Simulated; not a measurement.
# LiHF2: doping and the phonons, part 2 of 3

Does heavy doping soften LiHF2? The cell was relaxed beforehand at this level; its volume lies 4.2 % under that of the starting entry.

DFT LDA, scalar-relativistic, plane waves, PAW.

So far: Starting point; Tight relaxation; Ground state, charge -0.6 e/cell. The relaxed cell has a = 2.885, c = 12.989 Å (conventional setting).

**4. Phonons, charge -0.6 e/cell**

The force constants come from the linear response of the density to a displacement.

File input.yaml:

```yaml
crystal:
  lattice:
    - [1.4422693677, 0.8326944424, 4.3297465355]
    - [-1.4422693677, 0.8326944424, 4.3297465355]
    - [0.0, -1.6653893807, 4.3297464402]
  atoms:
    - { symbol: Li, position: [1.0, 0.0, 0.0] }
    - { symbol: H, position: [0.5, 0.5, 0.5] }
    - { symbol: F, position: [0.4125168649, 0.4125168649, 0.4125168649] }
    - { symbol: F, position: [0.5874831351, 0.5874831351, 0.5874831351] }
total_charge: -0.6
kpoints:
  mp_grid: { grid: [15, 15, 15] }
hamiltonian:
  xc: lda
scf:
  occupations: { method: fermi_dirac, width: 0.026 }
  n_extra_bands: 10
output:
  eigenvalues: true
phonons:
  method: dfpt
```

Run with:

```sh
> dft run input.yaml --threads 4 --pin off --max-ram 8192MiB --backend cpu --events-out ev --progress --plain --runs-dir out
```

Numbers of over 12 decimals in the logs are rounded to 6 here.

The program printed:

```text
[...]
Crystal: 4 atoms, lattice volume = 31.199 Å³
Basis set: ecut = 420 eV, 615 PW (Γ), exchange–correlation on 64×64×64 points (8 copies of the dense FFT grid, shifted against one another)
Bands: 20, of which v1, the nominal top of the filled ones, is band 9 counted from 1 (8 counted from 0)
Symmetry: 12 space group operations
k-points: 904 of 3375 (irreducible under 2 space group operations, time reversal used)
[...]
SCF iter   1: F=—  HF=-1804.872821 eV  |F-HF|=—  |Δ(HF+E_count)|=         —  Δρ=1.40e-1  dr2=4.38e0  ethr=1.77e-3  ⟨swp⟩=5.4  Hψ=77568  notcnv=0  defer=801
[...]
SCF iter   9: F=-1803.543645 eV  HF=-1803.543645 eV  |F-HF|=1.36e-12  |Δ(HF+E_count)|=  1.33e-10  Δρ=1.59e-7  dr2=3.38e-12  ethr=1.00e-12  ⟨swp⟩=10.1  Hψ=79732  notcnv=0
SCF 1 converged in 9 iterations: F = -1803.543645 eV  dr2 = 3.38e-12
[...]
DFPT response loops at Γ: preconditioner auto → Kerker (q_TF=auto, 2.503 Å⁻¹) (partly filled bands, converged f_vac=0.000); β = 1.00, the filter's whole step (`scf.mixing.beta` (0.50) is not read by the response loops under this deck's `scf.mixing.preconditioner`; to damp them name `kerker` or `kerker_dos`, under which they read `scf.mixing.beta`, and type it under 1.00, their step now; both keys bind the ground state too); Broyden in place of MSR1
SCF converged after 9 iterations
Free energy (F): -1803.543645 eV
[...]
Internal energy: -1803.542605 eV  (E = F + TS)
E sigma→0 (E₀):  -1803.543125 eV
Entropy (-TS):   -0.001040 eV (-0.260 meV/atom)
Fermi energy:    9.429831 eV
[...]
--- Band table (eV; the first three rows and the last of 904) ---
  k-point 0: bands = [... 5 lower, -1.3162, -1.2282, -1.1591, -1.1591, 7.0068, 11.6335, 15.9249, 17.6883, ... 7 higher]
  k-point 1: bands = [... 5 lower, -1.3423, -1.2986, -1.1733, -1.1436, 7.1558, 11.7939, 15.8586, 17.5931, ... 7 higher]
  k-point 2: bands = [... 5 lower, -1.4698, -1.4115, -1.2170, -1.1839, 7.5631, 12.2452, 15.6379, 17.4023, ... 7 higher]
  k-point 903: bands = [... 5 lower, -1.6574, -1.5627, -0.9876, -0.9382, 8.0230, 11.3934, 14.7860, 18.2341, ... 7 higher]
--- Phonons (Γ-DFPT): 6 representative perturbations + reference, on 904 of 3375 k-points (Σ response iterations 24) ---
  k mesh reduced under 2 symmetry operations, with k and −k counted as one. Each operation leaves every solved perturbation unchanged. A smaller set is not used because it would not reduce the number of displacements times k-points to solve
  ASR residual: 3.837e-5 → 0.000e0 eV/Å²; symmetrization residual: 5.111e-5 eV/Å²
  ASR residual per site (eV/Å²): 1.25e-5 3.84e-5 2.69e-5 2.69e-5
  Γ frequencies (cm⁻¹): 0.00 0.00 0.00 158.60 158.60 320.91 320.91 336.32 519.02 519.02 552.35 1842.29
  non-analytic LO–TO correction: not included (Born effective charges unavailable; polar crystals: no LO–TO splitting at Γ)
```

Wall time 87 s (4 threads of Arm Neoverse V1, shared host); peak memory 1.4 GiB.

This step gave:

```yaml
point_group: -3m
```

**5. Self-consistent run, charge -0.24 e/cell**

Edit input.yaml of step 4 so:

```diff
@@ -10,3 +10,3 @@
     - { symbol: F, position: [0.5874831351, 0.5874831351, 0.5874831351] }
-total_charge: -0.6
+total_charge: -0.24
 kpoints:
@@ -19,4 +19,5 @@
 output:
+  forces: true
+  stress: true
   eigenvalues: true
-phonons:
-  method: dfpt
+  populations: true
```

The program printed:

```text
[...]
Crystal: 4 atoms, lattice volume = 31.199 Å³
Basis set: ecut = 420 eV, 615 PW (Γ), FFT grids on a1−a3, a2−a3, a3
Bands: 20, of which v1, the nominal top of the filled ones, is band 9 counted from 1 (8 counted from 0)
Symmetry: 12 space group operations
[...]
k-points: 344 of 3375
[...]
k-point 2: bands = [... 5 lower, -1.3980, -1.3466, -1.1525, -1.1289, 7.7891, 12.5527, 15.9527, 17.5068, ... 7 higher]
  k-point 343: bands = [... 5 lower, -1.5896, -1.4974, -0.9252, -0.8772, 8.2410, 11.7182, 14.9585, 18.5911, ... 7 higher]
--- Löwdin populations: 4 sites ---
  site symbol       q [e]
     0     Li      2.3266
     1      H      0.6182
     2      F      7.5816
     3      F      7.5816
  spilling = 0.007231 (of n_electrons = 18.240000)
[key lines of the parts left out:]
SCF converged after 7 iterations
Free energy (F): -1806.805752 eV
Fermi energy:    8.624094 eV
P = ⅓ Tr σ = 2.1264 GPa (21.264 kbar)
```

The job ended after 3.4 s (4 threads; peak memory 0.44 GiB).

**6. Phonons, charge -0.24 e/cell**

Edit input.yaml of step 5 so:

```diff
@@ -19,5 +19,4 @@
 output:
-  forces: true
-  stress: true
   eigenvalues: true
-  populations: true
+phonons:
+  method: dfpt
```

The program printed:

```text
[...]
Crystal: 4 atoms, lattice volume = 31.199 Å³
Basis set: ecut = 420 eV, 615 PW (Γ), exchange–correlation on 64×64×64 points (8 copies of the dense FFT grid, shifted against one another)
Bands: 20, of which v1, the nominal top of the filled ones, is band 9 counted from 1 (8 counted from 0)
Symmetry: 12 space group operations
k-points: 904 of 3375 (irreducible under 2 space group operations, time reversal used)
[...]
k-point 1: bands = [... 5 lower, -1.2822, -1.2354, -1.1069, -1.0844, 7.3876, 12.1070, 16.1537, 17.7061, ... 7 higher]
  k-point 2: bands = [... 5 lower, -1.3980, -1.3466, -1.1525, -1.1289, 7.7891, 12.5527, 15.9526, 17.5068, ... 7 higher]
  k-point 903: bands = [... 5 lower, -1.5896, -1.4974, -0.9252, -0.8772, 8.2410, 11.7182, 14.9585, 18.5911, ... 7 higher]
[...]
ASR residual: 4.947e-5 → 0.000e0 eV/Å²; symmetrization residual: 5.081e-5 eV/Å²
  ASR residual per site (eV/Å²): 3.89e-6 4.95e-5 2.61e-5 2.61e-5
[...]
[key lines of the parts left out:]
SCF converged after 8 iterations
Free energy (F): -1806.805754 eV
Fermi energy:    8.624081 eV
```

Wall time 85 s (4 threads); peak memory 1.4 GiB; 5.4 min of CPU time.

**7. Self-consistent run, charge -0.08 e/cell**

Edit input.yaml of step 6 so:

```diff
@@ -10,3 +10,3 @@
     - { symbol: F, position: [0.5874831351, 0.5874831351, 0.5874831351] }
-total_charge: -0.24
+total_charge: -0.08
 kpoints:
@@ -19,4 +19,5 @@
 output:
+  forces: true
+  stress: true
   eigenvalues: true
-phonons:
-  method: dfpt
+  populations: true
```

The program printed:

```text
[...]
Crystal: 4 atoms, lattice volume = 31.199 Å³
Basis set: ecut = 420 eV, 615 PW (Γ), FFT grids on a1−a3, a2−a3, a3
Bands: 20, of which v1, the nominal top of the filled ones, is band 9 counted from 1 (8 counted from 0)
Symmetry: 12 space group operations
[...]
k-points: 344 of 3375
[...]
k-point 2: bands = [... 5 lower, -1.3498, -1.3023, -1.1076, -1.0887, 7.9218, 12.7083, 16.1218, 17.5637, ... 7 higher]
  k-point 343: bands = [... 5 lower, -1.5438, -1.4528, -0.8813, -0.8340, 8.3734, 11.8838, 15.0483, 18.7663, ... 7 higher]
--- Löwdin populations: 4 sites ---
  site symbol       q [e]
     0     Li      2.2696
     1      H      0.5761
     2      F      7.5650
     3      F      7.5650
  spilling = 0.005779 (of n_electrons = 18.080000)
[key lines of the parts left out:]
SCF converged after 6 iterations
Free energy (F): -1808.147591 eV
Fermi energy:    8.135864 eV
P = ⅓ Tr σ = 0.7685 GPa (7.685 kbar)
```

Elapsed: 3.2 s, on 4 threads; peak memory 0.44 GiB.

**8. Phonons, charge -0.08 e/cell**

Edit input.yaml of step 7 so:

```diff
@@ -19,5 +19,4 @@
 output:
-  forces: true
-  stress: true
   eigenvalues: true
-  populations: true
+phonons:
+  method: dfpt
```

The program printed:

```text
[...]
Crystal: 4 atoms, lattice volume = 31.199 Å³
Basis set: ecut = 420 eV, 615 PW (Γ), exchange–correlation on 64×64×64 points (8 copies of the dense FFT grid, shifted against one another)
Bands: 20, of which v1, the nominal top of the filled ones, is band 9 counted from 1 (8 counted from 0)
Symmetry: 12 space group operations
k-points: 904 of 3375 (irreducible under 2 space group operations, time reversal used)
[...]
k-point 1: bands = [... 5 lower, -1.2399, -1.1913, -1.0612, -1.0420, 7.5231, 12.2649, 16.3106, 17.7725, ... 7 higher]
  k-point 2: bands = [... 5 lower, -1.3498, -1.3023, -1.1077, -1.0887, 7.9217, 12.7083, 16.1217, 17.5637, ... 7 higher]
  k-point 903: bands = [... 5 lower, -1.5438, -1.4528, -0.8814, -0.8340, 8.3733, 11.8838, 15.0483, 18.7663, ... 7 higher]
[...]
ASR residual: 2.315e-5 → 0.000e0 eV/Å²; symmetrization residual: 5.064e-5 eV/Å²
  ASR residual per site (eV/Å²): 2.40e-6 2.10e-5 2.31e-5 2.31e-5
[...]
[key lines of the parts left out:]
SCF converged after 8 iterations
Free energy (F): -1808.147594 eV
Fermi energy:    8.135780 eV
```

It took 84 s on 4 threads; peak memory 1.4 GiB; 5.3 min of CPU time.

**9. Ground state, charge 0 e/cell**

Edit input.yaml of step 8 so:

```diff
@@ -10,3 +10,2 @@
     - { symbol: F, position: [0.5874831351, 0.5874831351, 0.5874831351] }
-total_charge: -0.08
 kpoints:
@@ -19,4 +18,5 @@
 output:
+  forces: true
+  stress: true
   eigenvalues: true
-phonons:
-  method: dfpt
+  populations: true
```

The program printed:

```text
[...]
Crystal: 4 atoms, lattice volume = 31.199 Å³
Basis set: ecut = 420 eV, 615 PW (Γ), FFT grids on a1−a3, a2−a3, a3
Bands: 19, of which v1, the nominal top of the filled ones, is band 9 counted from 1 (8 counted from 0)
Symmetry: 12 space group operations
[...]
k-points: 344 of 3375
[...]
k-point 2: bands = [... 5 lower, -1.3221, -1.2765, -1.0815, -1.0653, 8.0010, 12.7902, 16.2138, 17.5957, ... 6 higher]
  k-point 343: bands = [... 5 lower, -1.5172, -1.4268, -0.8557, -0.8087, 8.4548, 11.9699, 15.0962, 18.8559, ... 6 higher]
--- Löwdin populations: 4 sites ---
  site symbol       q [e]
     0     Li      2.2294
     1      H      0.5626
     2      F      7.5548
     3      F      7.5548
  spilling = 0.005467 (of n_electrons = 18.000000)
[key lines of the parts left out:]
SCF converged after 6 iterations
Free energy (F): -1808.778756 eV
Fermi energy:    3.381563 eV
P = ⅓ Tr σ = -0.0077 GPa (-0.077 kbar)
```

Elapsed: 3.1 s, on 4 threads; peak memory 0.43 GiB.

At this level the gap is 8.26 eV on the k-mesh of the self-consistent run, which can miss the band edges.

**10. Phonons, charge 0 e/cell**

Edit input.yaml of step 9 so:

```diff
@@ -18,5 +18,4 @@
 output:
-  forces: true
-  stress: true
   eigenvalues: true
-  populations: true
+phonons:
+  method: dfpt
```

The program printed:

```text
[...]
Crystal: 4 atoms, lattice volume = 31.199 Å³
Basis set: ecut = 420 eV, 615 PW (Γ), exchange–correlation on 64×64×64 points (8 copies of the dense FFT grid, shifted against one another)
Bands: 19, of which v1, the nominal top of the filled ones, is band 9 counted from 1 (8 counted from 0)
Symmetry: 12 space group operations
k-points: 904 of 3375 (irreducible under 2 space group operations, time reversal used)
[...]
k-point 1: bands = [... 5 lower, -1.2151, -1.1659, -1.0348, -1.0172, 7.6040, 12.3480, 16.3951, 17.8111, ... 6 higher]
  k-point 2: bands = [... 5 lower, -1.3221, -1.2765, -1.0816, -1.0653, 8.0009, 12.7902, 16.2138, 17.5957, ... 6 higher]
  k-point 903: bands = [... 5 lower, -1.5172, -1.4268, -0.8558, -0.8087, 8.4548, 11.9698, 15.0963, 18.8558, ... 6 higher]
[...]
ASR residual: 2.679e-5 → 0.000e0 eV/Å²; symmetrization residual: 5.029e-5 eV/Å²
  ASR residual per site (eV/Å²): 1.44e-6 2.68e-5 6.47e-6 6.47e-6
[...]
[key lines of the parts left out:]
SCF converged after 8 iterations
Free energy (F): -1808.778758 eV
Fermi energy:    3.381546 eV
```

Run time: 80 s. Hardware: 4 threads; peak memory 1.4 GiB.

**11. Ground state, charge 0.08 e/cell**

Edit input.yaml of step 10 so:

```diff
@@ -10,2 +10,3 @@
     - { symbol: F, position: [0.5874831351, 0.5874831351, 0.5874831351] }
+total_charge: 0.08
 kpoints:
@@ -18,4 +19,5 @@
 output:
+  forces: true
+  stress: true
   eigenvalues: true
-phonons:
-  method: dfpt
+  populations: true
```

The program printed:

```text
[...]
Crystal: 4 atoms, lattice volume = 31.199 Å³
Basis set: ecut = 420 eV, 615 PW (Γ), FFT grids on a1−a3, a2−a3, a3
Bands: 19, of which v1, the nominal top of the filled ones, is band 9 counted from 1 (8 counted from 0)
Symmetry: 12 space group operations
[...]
k-points: 344 of 3375
[...]
k-point 2: bands = [... 5 lower, -1.4296, -1.3886, -1.1969, -1.1708, 8.0240, 12.8228, 16.2223, 17.5904, ... 6 higher]
  k-point 343: bands = [... 5 lower, -1.6264, -1.5382, -0.9730, -0.9269, 8.4886, 11.9815, 15.0908, 18.8943, ... 6 higher]
--- Löwdin populations: 4 sites ---
  site symbol       q [e]
     0     Li      2.2252
     1      H      0.5578
     2      F      7.5218
     3      F      7.5218
  spilling = 0.005207 (of n_electrons = 17.920000)
[key lines of the parts left out:]
SCF converged after 6 iterations
Free energy (F): -1808.709930 eV
Fermi energy:    -0.957402 eV
P = ⅓ Tr σ = 1.6465 GPa (16.465 kbar)
```

Elapsed: 3.5 s, on 4 threads; peak memory 0.43 GiB; 13 s of CPU time.

**12. Phonons, charge 0.08 e/cell**

Edit input.yaml of step 11 so:

```diff
@@ -19,5 +19,4 @@
 output:
-  forces: true
-  stress: true
   eigenvalues: true
-  populations: true
+phonons:
+  method: dfpt
```

The program printed:

```text
[...]
Crystal: 4 atoms, lattice volume = 31.199 Å³
Basis set: ecut = 420 eV, 615 PW (Γ), exchange–correlation on 64×64×64 points (8 copies of the dense FFT grid, shifted against one another)
Bands: 19, of which v1, the nominal top of the filled ones, is band 9 counted from 1 (8 counted from 0)
Symmetry: 12 space group operations
k-points: 904 of 3375 (irreducible under 2 space group operations, time reversal used)
[...]
k-point 1: bands = [... 5 lower, -1.3282, -1.2722, -1.1508, -1.1280, 7.6317, 12.3848, 16.3911, 17.8180, ... 6 higher]
  k-point 2: bands = [... 5 lower, -1.4296, -1.3886, -1.1969, -1.1708, 8.0240, 12.8228, 16.2223, 17.5904, ... 6 higher]
  k-point 903: bands = [... 5 lower, -1.6264, -1.5382, -0.9730, -0.9269, 8.4885, 11.9815, 15.0908, 18.8943, ... 6 higher]
[...]
ASR residual: 3.731e-5 → 0.000e0 eV/Å²; symmetrization residual: 5.038e-5 eV/Å²
  ASR residual per site (eV/Å²): 1.35e-6 2.65e-5 3.73e-5 3.73e-5
[...]
[key lines of the parts left out:]
SCF converged after 8 iterations
Free energy (F): -1808.709932 eV
Fermi energy:    -0.957428 eV
```

It took 83 s on 4 threads; peak memory 1.4 GiB.

**13. Self-consistent run, charge 0.24 e/cell**

Edit input.yaml of step 12 so:

```diff
@@ -10,3 +10,3 @@
     - { symbol: F, position: [0.5874831351, 0.5874831351, 0.5874831351] }
-total_charge: 0.08
+total_charge: 0.24
 kpoints:
@@ -19,4 +19,5 @@
 output:
+  forces: true
+  stress: true
   eigenvalues: true
-phonons:
-  method: dfpt
+  populations: true
```

The program printed:

```text
[...]
Crystal: 4 atoms, lattice volume = 31.199 Å³
Basis set: ecut = 420 eV, 615 PW (Γ), FFT grids on a1−a3, a2−a3, a3
Bands: 19, of which v1, the nominal top of the filled ones, is band 9 counted from 1 (8 counted from 0)
Symmetry: 12 space group operations
[...]
k-points: 344 of 3375
[...]
k-point 2: bands = [... 5 lower, -1.6484, -1.6158, -1.4306, -1.3848, 8.0704, 12.8895, 16.2357, 17.5831, ... 6 higher]
  k-point 343: bands = [... 5 lower, -1.8481, -1.7640, -1.2104, -1.1663, 8.5560, 12.0057, 15.0788, 18.9722, ... 6 higher]
--- Löwdin populations: 4 sites ---
  site symbol       q [e]
     0     Li      2.2170
     1      H      0.5482
     2      F      7.4555
     3      F      7.4555
  spilling = 0.004721 (of n_electrons = 17.760000)
[key lines of the parts left out:]
SCF converged after 6 iterations
Free energy (F): -1808.531448 eV
Fermi energy:    -1.267975 eV
P = ⅓ Tr σ = 5.0101 GPa (50.101 kbar)
```

Elapsed: 3.2 s, on 4 threads; peak memory 0.44 GiB.

**14. Phonons, charge 0.24 e/cell**

Edit input.yaml of step 13 so:

```diff
@@ -19,5 +19,4 @@
 output:
-  forces: true
-  stress: true
   eigenvalues: true
-  populations: true
+phonons:
+  method: dfpt
```

The program printed:

```text
[...]
Crystal: 4 atoms, lattice volume = 31.199 Å³
Basis set: ecut = 420 eV, 615 PW (Γ), exchange–correlation on 64×64×64 points (8 copies of the dense FFT grid, shifted against one another)
Bands: 19, of which v1, the nominal top of the filled ones, is band 9 counted from 1 (8 counted from 0)
Symmetry: 12 space group operations
k-points: 904 of 3375 (irreducible under 2 space group operations, time reversal used)
[...]
k-point 1: bands = [... 5 lower, -1.5576, -1.4897, -1.3860, -1.3513, 7.6872, 12.4599, 16.3794, 17.8349, ... 6 higher]
  k-point 2: bands = [... 5 lower, -1.6484, -1.6159, -1.4306, -1.3848, 8.0704, 12.8895, 16.2357, 17.5831, ... 6 higher]
  k-point 903: bands = [... 5 lower, -1.8481, -1.7640, -1.2104, -1.1663, 8.5560, 12.0057, 15.0788, 18.9722, ... 6 higher]
[...]
ASR residual: 2.230e-5 → 0.000e0 eV/Å²; symmetrization residual: 5.040e-5 eV/Å²
  ASR residual per site (eV/Å²): 7.55e-6 2.23e-5 1.45e-5 1.45e-5
[...]
[key lines of the parts left out:]
SCF converged after 8 iterations
Free energy (F): -1808.531451 eV
Fermi energy:    -1.268011 eV
```

Run time: 84 s. Hardware: 4 threads; peak memory 1.4 GiB.

[end of part 2 of 3]

[Launcher and loader lines and one remark on files are left out of these logs.]

[Logs are printed without paths, hosts, clocks, repeated set-up lines and the standing remarks that a program may print on its own settings, such as how far it seeks lower states.]

[Hosts, paths, dates, database ids (printed as entryN), source tags and the programs' standing remarks are cut or masked in the printed files.]
